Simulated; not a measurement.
# NbPO5 (P4/n): the host for defect calculations

Aim: the runs on the perfect crystal NbPO5 (P4/n) that a defect calculation needs first.

Main program and level: unnamed code; plane-wave PAW DFT, PBEsol; single point of the host's primitive cell on a dense mesh, in the first sound run; inputs show where later runs differ.

Report form: the programs' logs are mostly left out.

### 1. Set-up

The structure is tetragonal, space group P4/nmm (No. 129). The conventional cell has a = 6.448 Å, b = 6.448 Å, c = 4.072 Å, α = 90.00°, β = 90.00°, γ = 90.00°. Nearest to Nb lie 5 O at 1.77 to 1.98 Å. Nearest to P lie 4 O at 1.54 Å. Nearest to O lie 1 Nb at 1.77 Å. Nearest to O lie 1 P at 1.54 Å and 1 Nb at 1.98 Å. Farther neighbours and most contacts between anions are not listed. That group holds within 0.01 Å; judged at 0.001 Å it is P4/n (No. 85).

### 2. Primitive cell on a dense mesh

A dense mesh gives the host's converged energy, against which the supercell's sampling is tested.

Input file dense/input.yaml:

```yaml
crystal:
  lattice:
    - [6.4484897005, 0.0, 0.0]
    - [0.0, 6.4484897005, 0.0]
    - [0.0, 0.0, 4.0720902235]
  atoms:
    - { symbol: Nb, position: [0.5, 0.0, 0.221429405] }
    - { symbol: Nb, position: [0.0, 0.5, 0.778570595] }
    - { symbol: P, position: [0.5, 0.5, 0.5] }
    - { symbol: P, position: [0.0, 0.0, 0.5] }
    - { symbol: O, position: [0.5, 0.0, 0.7870080885] }
    - { symbol: O, position: [0.0, 0.5, 0.2129919115] }
    - { symbol: O, position: [0.0002760645, 0.8049154129, 0.716345768] }
    - { symbol: O, position: [0.9997239355, 0.1950845871, 0.716345768] }
    - { symbol: O, position: [0.6950845871, 0.5002760645, 0.716345768] }
    - { symbol: O, position: [0.3049154129, 0.4997239355, 0.716345768] }
    - { symbol: O, position: [0.4997239355, 0.6950845871, 0.283654232] }
    - { symbol: O, position: [0.5002760645, 0.3049154129, 0.283654232] }
    - { symbol: O, position: [0.8049154129, 0.9997239355, 0.283654232] }
    - { symbol: O, position: [0.1950845871, 0.0002760645, 0.283654232] }
basis:
  ecutwfc: 420
  xc_grid: 2
hamiltonian:
  xc: pbesol
kpoints:
  mp_grid: { grid: [5, 5, 7] }
scf:
  occupations: { method: fermi_dirac, width: 0.01 }
  max_iter: 80
```

The run is started by

```console
$ dft run input.yaml --threads 4 --pin off --max-ram 7536MiB --backend cpu --events-out ev --progress --plain --runs-dir out
```

Run time: 2.1 s. Hardware: 4 threads of Intel Xeon 6975P-C (Granite Rapids), shared host; peak memory 0.71 GiB; 7.5 s of CPU time.

### 3. Self-consistent run

This step: plane-wave PAW DFT, PBEsol; single point of the defect-free supercell, a test of its k-points.

System of this step: NbPO5 (P4/n). The cell holds 126 atoms: 18 Nb, 18 P and 90 O. Cell: a = 14.419 Å, b = 9.120 Å, c = 12.216 Å, α = 90.0°, β = 90.0°, γ = 108.4°.

Input file pristine.sampling/input.yaml:

```yaml
crystal:
  lattice:
    - [12.896979401, 6.4484897005, 0.0]
    - [-6.4484897005, 6.4484897005, 0.0]
    - [0.0, 0.0, 12.2162706704]
  atoms:
    - { symbol: Nb, position: [0.1666666667, 0.8333333333, 0.0738098017] }
    - { symbol: Nb, position: [0.5, 0.5, 0.0738098017] }
    - { symbol: Nb, position: [0.8333333333, 0.1666666667, 0.0738098017] }
    - { symbol: Nb, position: [0.1666666667, 0.3333333333, 0.2595235317] }
    - { symbol: Nb, position: [0.5, 0.0, 0.2595235317] }
    - { symbol: Nb, position: [0.8333333333, 0.6666666667, 0.2595235317] }
    - { symbol: P, position: [0.0, 0.5, 0.1666666667] }
    - { symbol: P, position: [0.3333333333, 0.1666666667, 0.1666666667] }
    - { symbol: P, position: [0.6666666667, 0.8333333333, 0.1666666667] }
    - { symbol: P, position: [0.0, 0.0, 0.1666666667] }
    - { symbol: P, position: [0.3333333333, 0.6666666667, 0.1666666667] }
    - { symbol: P, position: [0.6666666667, 0.3333333333, 0.1666666667] }
    - { symbol: O, position: [0.1666666667, 0.8333333333, 0.2623360295] }
    - { symbol: O, position: [0.5, 0.5, 0.2623360295] }
    - { symbol: O, position: [0.8333333333, 0.1666666667, 0.2623360295] }
    - { symbol: O, position: [0.1666666667, 0.3333333333, 0.0709973038] }
    - { symbol: O, position: [0.5, 0.0, 0.0709973038] }
    - { symbol: O, position: [0.8333333333, 0.6666666667, 0.0709973038] }
    - { symbol: O, position: [0.2683971591, 0.5365182537, 0.2387819227] }
    - { symbol: O, position: [0.6017304924, 0.2031849204, 0.2387819227] }
    - { symbol: O, position: [0.9350638258, 0.869851587, 0.2387819227] }
    - { symbol: O, position: [0.0649361742, 0.130148413, 0.2387819227] }
    - { symbol: O, position: [0.3982695076, 0.7968150796, 0.2387819227] }
    - { symbol: O, position: [0.7316028409, 0.4634817463, 0.2387819227] }
    - { symbol: O, position: [0.0651202172, 0.4351558473, 0.2387819227] }
    - { symbol: O, position: [0.3984535506, 0.1018225139, 0.2387819227] }
    - { symbol: O, position: [0.7317868839, 0.7684891806, 0.2387819227] }
    - { symbol: O, position: [0.2682131161, 0.2315108194, 0.2387819227] }
    - { symbol: O, position: [0.6015464494, 0.8981774861, 0.2387819227] }
    - { symbol: O, position: [0.9348797828, 0.5648441527, 0.2387819227] }
[... 90 atom lines left out ...]
    - { symbol: O, position: [0.2682131161, 0.7315108194, 0.7612180773] }
    - { symbol: O, position: [0.6015464494, 0.3981774861, 0.7612180773] }
    - { symbol: O, position: [0.9348797828, 0.0648441527, 0.7612180773] }
    - { symbol: O, position: [0.0651202172, 0.9351558473, 0.7612180773] }
    - { symbol: O, position: [0.3984535506, 0.6018225139, 0.7612180773] }
    - { symbol: O, position: [0.7317868839, 0.2684891806, 0.7612180773] }
basis:
  ecutwfc: 420
  xc_grid: 2
hamiltonian:
  xc: pbesol
kpoints:
  mp_grid: { grid: [1, 1, 1] }
scf:
  occupations: { method: fermi_dirac, width: 0.01 }
  max_iter: 80
```

Run time: 8.7 s. Hardware: 4 threads; peak memory 2.4 GiB.

Numbers from this step:

* energy over dense mesh: 0.006862 eV/atom

### 4. Defect free supercell relaxed from its symmetric sites

This cell, the one that will hold the defects, is built from the relaxed host. Its coarser k-points can move the atoms a little, so it is relaxed from the symmetric sites, as the reference for the test of stability.

This step: plane-wave PAW DFT, PBEsol; relaxation of the defect-free supercell from its symmetric sites.

pristine.symmetric/input.yaml, as its differences from pristine.sampling/input.yaml of step 3:

```diff
@@ -53 +53,12 @@
   max_iter: 80
+output:
+  forces: true
+relax:
+  f_tol: 0.01
+  max_steps: 60
+  escape_saddle: false
+checkpoint:
+  write: "../pristine.symmetric.run"
+  compress: false
+  write_wavefunctions: false
+  write_every: 100000
```

The job ended after 27 s (4 threads; peak memory 2.4 GiB; 1.7 min of CPU time).

No atom moved by 0.005 Å in the relaxation.

### 5. Defect free supercell relaxed from displaced atoms

This step: plane-wave PAW DFT, PBEsol; relaxation of the defect-free supercell from random displacements, a test of the host's stability.

pristine.rattled/input.yaml, as its differences from pristine.symmetric/input.yaml of step 4:

```diff
@@ -57,6 +57,6 @@
   f_tol: 0.01
-  max_steps: 60
-  escape_saddle: false
+  max_steps: 120
+  random_displacement: { amplitude: 0.08, seed: 57 }
 checkpoint:
-  write: "../pristine.symmetric.run"
+  write: "../pristine.rattled.run"
   compress: false
```

The job ended after 45 s (4 threads; peak memory 2.5 GiB).

The steps of the relaxation:

```
step  energy less that of the first step (eV)  largest force component (eV/Å)
   1                                   0.0000                          8.8794
   2                                  -8.0050                          5.1750
   3                                 -11.5949                          0.1638
   4                                 -11.6253                          0.0122
   5                                 -11.6257                          0.0019
```

The relaxation ends 92 meV an atom lower than the displaced start, with a largest force component of 0.0019 eV/Å.

### 6. What came out

```
supercell relaxed in its symmetry less the displaced and relaxed one : 0.000 eV
energy an atom at the zone centre alone less that on the dense mesh  : 0.007 eV
```

**Reading.** Step 5: The energy fell by 11.626 eV from the randomly displaced start; against the sites as typed, O27 ends farthest off, by 0.01 Å, once the mean shift is taken out. The displaced cell ends within 0.01 eV of the symmetric one relaxed in its symmetry, so no lower structure shows in this supercell. All at zero temperature.

[Logs are printed without paths, hosts, clocks, repeated set-up lines and the standing remarks that a program may print on its own settings, such as how far it seeks lower states.]

[Hosts, paths, dates, database ids (printed as entryN), source tags and the programs' standing remarks are cut or masked in the printed files.]

[Runs of the host that timed out are not shown.]

[For some hosts the program warned that the k-mesh of the response run may be too coarse for force constants and the static dielectric constant; such warnings are not always shown.]
